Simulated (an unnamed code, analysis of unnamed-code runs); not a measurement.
# The vacancy V_S (site 2) in SrAl2S4 (Cccm) at charge +1, part 2 of 2

One charge state (+1) of a vacancy in SrAl2S4 (Cccm), run in a cell of 56 host atoms with 1 S taken out.

unnamed code; plane-wave PAW DFT, LDA; relaxation and single points of a defect supercell at fixed charge in a uniform background.

So far: Starting point; Relaxation, LDA.

## 3. Single point

Level of this step: plane-wave PAW DFT, LDA; single point of a charged defect supercell on the structure relaxed with LDA (unnamed code).

This run also reports how far each state near the gap is spread, and the spin density at the nuclei.

The input, qp1_M1.point/input.yaml:

```yaml
crystal:
  checkpoint: "../qp1_M1.relax_smeared.run"
  host: checkpoint
total_charge: 1
basis:
  ecutwfc: 420
  xc_grid: 2
hamiltonian:
  xc: lda
kpoints:
  mp_grid: { grid: [1, 1, 1] }
magnetization:
  spin_polarized: true
  initial_magnetization: 1
  spin_locking: { lock_magnetization: hard }
scf:
  occupations: { method: fermi_dirac, width: 0.01 }
  max_iter: 80
output:
  forces: true
  eigenvalues: true
  charged_corrections:
    epsilon: [5.15, 4.65, 4.64]
    static_epsilon: [9.32, 8.46, 7.92]
    defect_position: [0.416698, 0.416698, 0.833302]
  eigenstates: { localisation: true }
  populations: true
  efg: {}
  band_densities: [{ bands: [v1, v1] }, { bands: [c1, c1] }]
  write_density: true
  write_potential: true
  volumetric_format: npy
checkpoint:
  write: "../qp1_M1.point.run"
  compress: false
  write_wavefunctions: false
  write_every: 100000
```

Launch:

```sh
$ dft run input.yaml --threads 4 --pin off --max-ram 7536MiB --backend cpu --events-out ev --progress --plain --runs-dir out
```

Numbers of over 12 decimals in the logs are rounded to 6 here.

The program printed:

```text
[...]
crystal.checkpoint: the structure is that of <dir>, a `relax` run, at its step 6: its result, under lda at a charge of 1 e; 55 atoms read, 0 with a starting moment; no density is read with it (checkpoint.read); crystal.structure_sha256 for this input is
Sr: output.efg is read without spin–orbit coupling, which moves field gradients at and beside such atoms by some per cent and up to a factor of two; PAW files take it under magnetization.noncollinear and magnetization.spin_orbit
[...]
Crystal: 55 atoms, lattice volume = 1231.719 Å³
Basis set: ecut = 420 eV, 24079 PW (Γ), exchange–correlation on 200×160×160 points (8 copies of the dense FFT grid, shifted against one another)
Bands: 212, of which v1, the nominal top of the filled ones, is band 157 counted from 1 (156 counted from 0)
Symmetry: 1 space group operations
[...]
k-points: 1
[...]
Starting moments: Σ|m| = 1 μB on 55 of 55 sites
[...]
SCF iter   1: F=—  HF=-62816.273608 eV  |F-HF|=—  |Δ(HF+E_count)|=         —  Δρ=1.99e-2 (↑1.93e-2 ↓1.99e-2)  dr2=3.42e1  dr2_m=4.31e-2  M=1.000 μB ∫|m|=1.012 μB  β_m=0.30  ethr=3.10e-3  ⟨swp⟩=9.0  Hψ=2502  notcnv=0  defer=2
[...]
SCF iter  10: F=-62802.056674 eV  HF=-62802.056674 eV  |F-HF|=5.57e-9  |Δ(HF+E_count)|=   1.11e-8  Δρ=4.03e-7 (↑4.03e-7 ↓3.90e-7)  dr2=1.51e-8  dr2_m=3.13e-11  M=1.000 μB ∫|m|=1.032 μB  ethr=3.19e-11  ⟨swp⟩=20.5  Hψ=4352  notcnv=0
SCF 1 converged in 10 iterations: F = -62802.056674 eV  dr2 = 1.51e-8
[...]
SCF converged after 10 iterations
Stability checked in part: among states of this total moment the steps that led to this state did not find it unstable. No probe was made; neither looks for a lower state of another moment (fixed_total_moment; see scf.lower_state_search)
Magnetization: 1.0000 μB (157.0000 up, 156.0000 down)
Absolute magnetization: 1.0344 μB (∫|ρ↑−ρ↓|, with the PAW one-centre terms)
[...]
Per-site moments (μB) at R_I (Å): [(0.000981834, 1.241448), (0.000593241, 1.235381), (0.00098529, 1.241256), [... 52 left out ...]
Free energy (F): -62802.056674 eV
[...]
Internal energy: -62802.056674 eV  (E = F + TS)
E sigma→0 (E₀):  -62802.056674 eV
Fermi energy:    5.648790 (↑ 6.538047, ↓ 5.262010) eV
[...]
--- Forces (eV/Å), atoms counted from 1 ---
  atom   1  Sr    -0.00161321    -0.00211487    -0.00135354
  atom   2  Sr    -0.00086176     0.00012594     0.00199375
  [... 3 atoms left out ...]
  atom   6  Sr    -0.00254848     0.00383522    -0.00457898
  [... 1 atom left out ...]
  atom   8  Sr     0.00277165    -0.00483936    -0.00571617
  [... 3 atoms left out ...]
  atom  12  Al    -0.00096468    -0.00688946     0.00516526
  [... 1 atom left out ...]
  atom  14  Al     0.00193279     0.00673534    -0.00099882
  [... 3 atoms left out ...]
  atom  18  Al     0.00125245     0.00050158     0.00427615
  [... 9 atoms left out ...]
  atom  28  S      0.00594226    -0.00118239     0.00282356
  [... 1 atom left out ...]
  atom  30  S     -0.00461435     0.00057652     0.00222557
  [... 17 atoms left out ...]
  atom  48  S      0.00096446     0.00082335    -0.00245084
  atom  49  S      0.00133019     0.00052072     0.00053919
  [... 2 atoms left out ...]
  atom  52  S     -0.00153270    -0.00018310    -0.00137289
  [... 3 atoms left out ...]
  max |Σ_I F_I| component: 4.13e-6 eV/Å
--- PAW observables at the nuclei: V_zz in 10²¹ V/m², potentials from the cell's mean, atoms counted from 1 ---
  [... 10 lines on atoms farther from the defect left out ...]
  atom   6  Sr V_zz =    +5.209393   η = 0.6187   by run symmetry: allowed
            electrostatic potential = -5506.837385 V   contact ρ = 399264.434486 e/Å³   contact ρ_s (e/Å³): all electrons +0.040894, valence +0.040877
  [... 2 lines on atoms farther from the defect left out ...]
  atom   8  Sr V_zz =    +5.212339   η = 0.6237   by run symmetry: allowed
[...]
atom  12  Al V_zz =    +3.844612   η = 0.5343   by run symmetry: allowed
[...]
atom  14  Al V_zz =    +3.879636   η = 0.5343   by run symmetry: allowed
[...]
atom  18  Al V_zz =    -1.311711   η = 0.3260   by run symmetry: allowed
[...]
atom  28  S  V_zz =    +5.502296   η = 0.9293   by run symmetry: allowed
[...]
atom  30  S  V_zz =    +5.498882   η = 0.9281   by run symmetry: allowed
[...]
atom  48  S  V_zz =    -7.481311   η = 0.4431   by run symmetry: allowed
[...]
atom  49  S  V_zz =    -5.387994   η = 0.5119   by run symmetry: allowed
[...]
atom  52  S  V_zz =    -5.392991   η = 0.5061   by run symmetry: allowed
[...]
F Makov-Payne    = n/a  (the rows are of the electrons' constant alone; dft place-levels tells what screens the charge)
[...]
--- Band table (eV) ---
[...]
--- Löwdin populations: 55 sites ---
  site symbol       q [e]    m [muB]
     0     Sr      8.3139     0.0023
     1     Sr      8.3110     0.0044
  [... 3 atoms left out ...]
     5     Sr      8.3094     0.0077
  [... 1 atom left out ...]
     7     Sr      8.3094     0.0077
  [... 3 atoms left out ...]
    11     Al      2.5621     0.3111
  [... 1 atom left out ...]
    13     Al      2.5607     0.3082
  [... 3 atoms left out ...]
    17     Al      2.4535     0.0004
  [... 9 atoms left out ...]
    27      S      6.5216     0.0267
  [... 1 atom left out ...]
    29      S      6.5213     0.0265
  [... 17 atoms left out ...]
    47      S      6.4650     0.1624
    48      S      6.5674     0.0026
  [... 2 atoms left out ...]
    51      S      6.5673     0.0026
  [... 3 atoms left out ...]
  spilling = 0.012707 (of n_electrons = 313.000000)
--- Band densities, each state counted as filled ---
  window                                       electrons  max residual (eV)  cut levels
  bands: [v1, v1]                    1.000000 + 1.000000             2.9e-4           0
  bands: [c1, c1]                    1.000000 + 1.000000             4.9e-4           0
```

Run time: 16 s. Hardware: 4 threads of Intel Xeon 6975P-C (Granite Rapids), shared host; peak memory 1.8 GiB.

Reading the cycles: dr2 is the Hartree energy of the density residual (eV), the measure of convergence; HF is the Harris–Foulkes estimate of the energy, which meets the free energy F at convergence.

From eigenstates.tsv, first k-point; energies on the run's zero. The participation number counts the atoms that a state is spread over, of 55; bands count from 0.

| spin | band | energy (eV) | occupation | participation | largest share on | share |
| --- | --- | --- | --- | --- | --- | --- |
| down | 150 | 4.237 | 1.00 | 36.4 | S41 | 0.04 |
| down | 151 | 4.241 | 1.00 | 16.3 | S54 | 0.11 |
| down | 152 | 4.330 | 1.00 | 29.2 | S47 | 0.08 |
| down | 153 | 4.392 | 1.00 | 17.9 | S53 | 0.11 |
| down | 154 | 4.495 | 1.00 | 19.2 | S53 | 0.07 |
| down | 155 | 4.553 | 1.00 | 19.1 | S36 | 0.07 |
| down | 156 | 5.971 | 0.00 | 6.3 | Al12 | 0.26 |
| down | 157 | 8.113 | 0.00 | 9.1 | Al14 | 0.22 |
| down | 158 | 8.185 | 0.00 | 39.5 | Sr6 | 0.05 |
| down | 159 | 8.430 | 0.00 | 47.4 | Sr6 | 0.04 |
| down | 160 | 8.452 | 0.00 | 49.0 | Al9 | 0.03 |
| up | 151 | 4.232 | 1.00 | 36.0 | S44 | 0.04 |
| up | 152 | 4.325 | 1.00 | 28.6 | S47 | 0.08 |
| up | 153 | 4.384 | 1.00 | 18.0 | S53 | 0.11 |
| up | 154 | 4.493 | 1.00 | 19.2 | S53 | 0.07 |
| up | 155 | 4.552 | 1.00 | 19.1 | S36 | 0.07 |
| up | 156 | 5.327 | 1.00 | 6.3 | Al12 | 0.25 |
| up | 157 | 7.750 | 0.00 | 7.0 | Al14 | 0.25 |
| up | 158 | 8.175 | 0.00 | 39.7 | Sr6 | 0.05 |
| up | 159 | 8.417 | 0.00 | 47.3 | Sr6 | 0.04 |
| up | 160 | 8.418 | 0.00 | 46.9 | Sr8 | 0.04 |
| up | 161 | 8.542 | 0.00 | 30.9 | Al14 | 0.07 |

Under LDA at the zone centre alone, the highest filled state is spin up, spread over 6 of 55 atoms, and the lowest empty one, 0.64 eV above it, is spin down, spread over 6 of 55 atoms.

Löwdin populations of the atoms near the centre, and their excess over far atoms of the same element, which can also hold differences between inequivalent host sites (the log counts sites from 0):

| atom | distance from the centre (Å) | electrons | excess |
| --- | --- | --- | --- |
| Al12 | 2.35 | 2.562 | 0.102 |
| Al14 | 2.37 | 2.561 | 0.101 |
| Sr8 | 3.18 | 8.309 | -0.004 |
| Sr6 | 3.20 | 8.309 | -0.004 |
| S52 | 3.36 | 6.567 | 0.012 |
| S49 | 3.38 | 6.567 | 0.012 |
| S48 | 3.52 | 6.465 | -0.090 |
| S28 | 3.65 | 6.522 | -0.034 |

The largest moments in the atoms' spheres: S48 0.10, Al12 0.05, Al14 0.05, S28 0.02, S30 0.02, S31 0.01 μB.

Isotropic hyperfine couplings from the contact spin densities (Fermi contact term with core polarisation, no dipolar part), the largest:

| atom | isotope | distance from the centre (Å) | contact spin density (e/Å³) | A (MHz) |
| --- | --- | --- | --- | --- |
| Al12 | 27Al | 2.35 | 1.07 | 184.7 |
| Al14 | 27Al | 2.37 | 1.05 | 181.0 |
| S48 | 33S | 3.52 | 0.178 | 9.0 |
| S45 | 33S | 6.77 | 0.166 | 8.4 |
| S27 | 33S | 6.91 | 0.136 | 6.9 |
| S29 | 33S | 6.92 | 0.136 | 6.9 |
| Al16 | 27Al | 5.66 | 0.0395 | 6.8 |
| Al10 | 27Al | 5.68 | 0.0393 | 6.8 |
| S31 | 33S | 3.85 | 0.105 | 5.3 |
| S25 | 33S | 3.85 | 0.104 | 5.3 |

Spin density in the ac plane at fractional y = 0.417, through the centre, with atoms of Sr and Al and S within 0.45 Å of it.

Values in e/Å³, 13 rows by 16 columns, each cell a mean:
```
0.000 0.000 0.000 0.000 0.001 0.004 0.007 0.006 0.001 0.000 0.000 0.000 0.000 0.000 0.000 0.000
0.000 0.000 0.000 0.000 0.001 0.005 0.015 0.023 0.011 0.001 0.000 0.000 0.000 0.000 0.000 0.000
0.000 0.000 0.000 0.000 0.001 0.003 0.015 0.044 0.042 0.008 0.000 0.000 0.000 0.000 0.000 0.000
0.000 0.000 0.000 0.000 0.000 0.001 0.006 0.035 0.079 0.026 0.000 0.000 0.000 0.000 0.000 0.000
0.000 0.000 0.000 0.000 0.000 0.000 0.001 0.009 0.040 0.015 0.001 0.001 0.000 0.000 0.000 0.000
0.000 0.000 0.000 0.000 0.000 0.000 0.000 0.000 0.004 0.004 0.002 0.003 0.000 0.000 0.000 0.000
0.000 0.000 0.000 0.000 0.000 0.000 0.000 0.000 0.000 0.001 0.001 0.001 0.000 0.000 0.000 0.000
0.000 0.000 0.000 0.000 0.000 0.000 0.000 0.000 0.000 0.001 0.000 0.000 0.000 0.000 0.000 0.000
0.000 0.000 0.000 0.000 0.000 0.000 0.000 0.000 0.000 0.000 0.000 0.000 0.000 0.000 0.000 0.000
0.000 0.000 0.000 0.000 0.000 0.000 0.000 0.000 0.000 0.000 0.000 0.000 0.000 0.000 0.000 0.000
0.000 0.000 0.000 0.000 0.000 0.000 0.000 0.000 0.000 0.000 0.000 0.000 0.000 0.000 0.000 0.000
0.000 0.000 0.000 0.000 0.000 0.000 0.000 0.000 0.000 0.000 0.000 0.000 0.000 0.000 0.000 0.000
0.000 0.000 0.000 0.000 0.001 0.001 0.001 0.000 0.000 0.000 0.000 0.000 0.000 0.000 0.000 0.000
```
Columns run along a (14.5 Å), rows up along c (11.8 Å). Atoms in or near the plane, at fractional coordinates: Sr at (0.88, 0.12), Sr at (0.88, 0.62), Al at (0.61, 0.12), Al at (0.62, 0.61), Al at (0.13, 0.13), Al at (0.13, 0.63), S at (0.92, 0.33), S at (0.92, 0.83), S at (0.41, 0.33).

Electrostatic potential energy in the ac plane at fractional y = 0.417, through the centre, with atoms of Sr and Al and S within 0.45 Å of it. With pseudopotentials it is smooth inside the atoms' cores, unlike the true potential.

Ten even steps from '0' (-33 eV) to '9' (10 eV), each cell a mean:
```
99743579999999999999999877899999999999999
99863258999999999999999865789999998667999
99997557899999999999999987789999997201489
99999988999999999999999999989999998402127
89999999999999999999999999999999999831104
78889999999999999999988999999988788986324
76567899999999999999887678999987545789887
86444579999999999999875445789987300157999
98545458999999999999985466578998510004799
99864446899999999999998556547899851001689
99887667899999999999999865446899987533688
98777888999999999999999887777899999887789
99743589999999999999999867889999999999999
99863258999998767899999865689999998667999
99997567999998400269999987789999997201489
99999988999999611105899999989999998402127
89999999999999961101799999999999999831103
78889999999999997423688999999988888986324
76567899999999999988776678999987545789887
86444589999999999999864456899987200158999
98545457999999999999975565579998500005899
99864446899999999999997555468999851001689
99887667899999999999999865568999987423689
98877888899999999999999888788999999877789
```
Columns run along a (14.5 Å; values clipped at the 3rd and 97th percentile), rows up along c (11.8 Å). Atoms in or near the plane, at fractional coordinates: Sr at (0.88, 0.12), Sr at (0.88, 0.62), Al at (0.61, 0.12), Al at (0.62, 0.61), Al at (0.13, 0.13), Al at (0.13, 0.63), S at (0.92, 0.33), S at (0.92, 0.83), S at (0.41, 0.33).

Valence density in the ac plane at fractional y = 0.417, through the centre, with atoms of Sr and Al and S within 0.45 Å of it. It is the smooth field of the valence electrons, not physical close to the nuclei.

Values in e/Å³, 13 rows by 16 columns, each cell a mean:
```
0.2 0.8 0.7 0.1 0.0 0.0 0.0 0.0 0.1 0.5 0.4 0.1 0.1 0.3 0.3 0.1
0.1 0.3 0.6 0.2 0.0 0.0 0.0 0.0 0.1 0.3 0.5 0.2 0.1 0.6 0.9 0.5
0.3 0.1 0.1 0.1 0.0 0.0 0.0 0.1 0.1 0.1 0.1 0.1 0.1 0.2 0.8 1.0
0.4 0.2 0.1 0.0 0.0 0.0 0.0 0.1 0.1 0.1 0.1 0.1 0.5 0.7 0.3 0.5
0.2 0.1 0.2 0.1 0.0 0.0 0.0 0.0 0.1 0.1 0.2 0.1 0.5 2.4 1.2 0.1
0.2 0.3 0.2 0.1 0.0 0.0 0.0 0.0 0.1 0.2 0.1 0.1 0.1 0.8 1.3 0.2
0.3 0.7 0.4 0.1 0.1 0.1 0.1 0.0 0.2 0.5 0.3 0.1 0.1 0.1 0.2 0.1
0.1 0.6 0.8 0.2 0.1 0.5 0.7 0.2 0.1 0.5 0.6 0.1 0.1 0.5 0.7 0.2
0.1 0.1 0.3 0.2 0.1 0.5 0.7 0.8 0.1 0.1 0.3 0.2 0.1 0.4 0.8 0.8
0.4 0.1 0.1 0.0 0.0 0.1 0.5 0.9 0.4 0.1 0.1 0.1 0.2 0.2 0.6 0.9
0.3 0.1 0.2 0.1 0.0 0.0 0.0 0.2 0.3 0.1 0.1 0.1 0.8 1.8 0.4 0.2
0.1 0.2 0.2 0.1 0.0 0.0 0.0 0.0 0.1 0.1 0.2 0.1 0.3 2.0 1.6 0.1
0.2 0.5 0.2 0.1 0.0 0.0 0.0 0.0 0.1 0.3 0.2 0.1 0.1 0.3 0.6 0.1
```
Columns run along a (14.5 Å), rows up along c (11.8 Å). Atoms in or near the plane, at fractional coordinates: Sr at (0.88, 0.12), Sr at (0.88, 0.62), Al at (0.61, 0.12), Al at (0.62, 0.61), Al at (0.13, 0.13), Al at (0.13, 0.63), S at (0.92, 0.33), S at (0.92, 0.83), S at (0.41, 0.33).

From the caveats of place-levels on the LDA run of this state at the zone centre alone, each cut to its opening words:

- charge +1 (1 μB): its only k-point is the zone centre, where a defect's energies can be off by tenths of an eV or more
- charge +1 (1 μB): its displacements don't fall off away from the defect: farther atoms stand 0.028 Å off the host's places

## 4. Results

| Item | Value |
| --- | --- |
| charge | +1 |
| total moment | 1.00 μB, locked in the input |
| energy gained in the first finished relaxation of this state as set up | 1.68 eV, from the randomly displaced start |
| largest displacement from the ideal sites | 0.14 Å |
| atoms nearest to the centre | Al 2.35, Al 2.37, Sr 3.18, Sr 3.20, S 3.36, S 3.38 Å |
| correction by place-levels, image charge and alignment (LDA) | 0.05 eV |
| highest filled state at the first k-point | spin up, spread over 6 of 55 atoms |
| lowest empty state at the first k-point | 0.64 eV above it, spin down, spread over 6 of 55 atoms |
| largest contact hyperfine coupling | 185 MHz (27Al, Al12) |

What this shows: At charge +1 the cell relaxes by 1.68 eV from its start (a figure that depends in part on that start) in its first finished relaxation; after the last one (LDA) atoms stand up to 0.14 Å from the ideal sites; at the first k-point the highest filled state is spread over 6 of 55 atoms and the lowest empty one lies 0.64 eV above it. place-levels (LDA) holds charge +1 at 1 μB, and puts (+1/0) at 0.86 eV above the valence top, with a gap of 3.60 eV. The energy fell by 1.677 eV from the randomly displaced start; against the sites as typed, Al14 ends farthest off, by 0.14 Å, once the mean shift is taken out. Against a neutral run at the same places, place-levels reads the difference in charge as narrow (1.31 Å where it is widest against the cell, wide from 1.58 Å); the carrier so read can be that of either run. What this leaves open: sampling at the zone centre alone can move energies of charged and open-shell states by tenths of an eV or more in cells of this size; LDA makes the gap too small and tends to spread out bound carriers.

[Logs are printed without paths, hosts, clocks, repeated set-up lines and the standing remarks that a program may print on its own settings, such as how far it seeks lower states.]

[Hosts, paths, dates, database ids (printed as entryN), source tags and the programs' standing remarks are cut or masked in the printed files.]

[A defect's name tells the site on which it was built; relaxed atoms can leave that site.]

[For some hosts the program warned that the k-mesh of the response run may be too coarse for force constants and the static dielectric constant; such warnings are not shown here.]
